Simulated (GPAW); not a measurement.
Records of electronic-structure calculations.

### A GW chain in GPAW: KI (Pm-3m)

Symmetry: Pm-3m, No. 221, cubic system. Conventional cell: a = 4.291 Å, b = 4.291 Å, c = 4.291 Å, α = 90.00°, β = 90.00°, γ = 90.00°. Nearest to K lie 8 I at 3.72 Å. Nearest to I lie 8 K at 3.72 Å. Farther neighbours and most contacts between anions are not listed.

```xyz
2
Lattice="4.2912 0.0000 0.0000 0.0000 4.2912 0.0000 0.0000 0.0000 4.2912" Properties=species:S:1:pos:R:3 pbc="T T T"
K     0.0000    0.0000    0.0000
I     2.1456    2.1456    2.1456
```

```
method               : DFT, LDA, plane waves, PAW (and 1 further level or step)
program              : GPAW 26.7.0
settings of one run  : cutoff 450 eV, GPAW PAW setups 1.2.1 data release, 4×4×4 k-mesh, nbands 373
cost                 : 3 runs, 73 s in all on 4 MPI ranks of Arm Neoverse V1, shared host (the runs of this entry)
notes                : The cell and positions are those that the Materials Project relaxed with its own functionals (PBE, PBE+U or r2SCAN), kept fixed. This is not the form that KI usually takes at ambient conditions. Limits: no spin-orbit coupling. Bands and cutoff are finite, so the gap is not at the basis limit. The miss can reach some tenths of an eV and take either sign; the mesh is an error of its own.
LDA gap              : 3.00 eV, indirect
G0W0 gap on the mesh : 4.99 eV
GW settings          : 4×4×4 mesh, 168 bands, screening to 96 eV, Godby-Needs plasmon pole
known limits         : not at the basis limit; no spin-orbit coupling
```

G0W0 moves the gap on the mesh from 3.00 eV to 4.99 eV (+1.99 eV), with Z of 0.81 and 0.85 at the edges. Only 2 of the mesh's irreducible points were corrected, so a valley elsewhere could overtake.

[Paths, hosts, dates, memory and timing lines, banners, echoed tables and standing remarks are left out of the program output.]

[Logs are printed without paths, hosts, clocks, repeated set-up lines and the standing remarks that a program may print on its own settings, such as how far it seeks lower states.]

[Runs of the session that timed out or met a known fault of the program may be left out.]

[Hosts, paths, dates, database ids (printed as entryN), source tags and the programs' standing remarks are cut or masked in the printed files.]
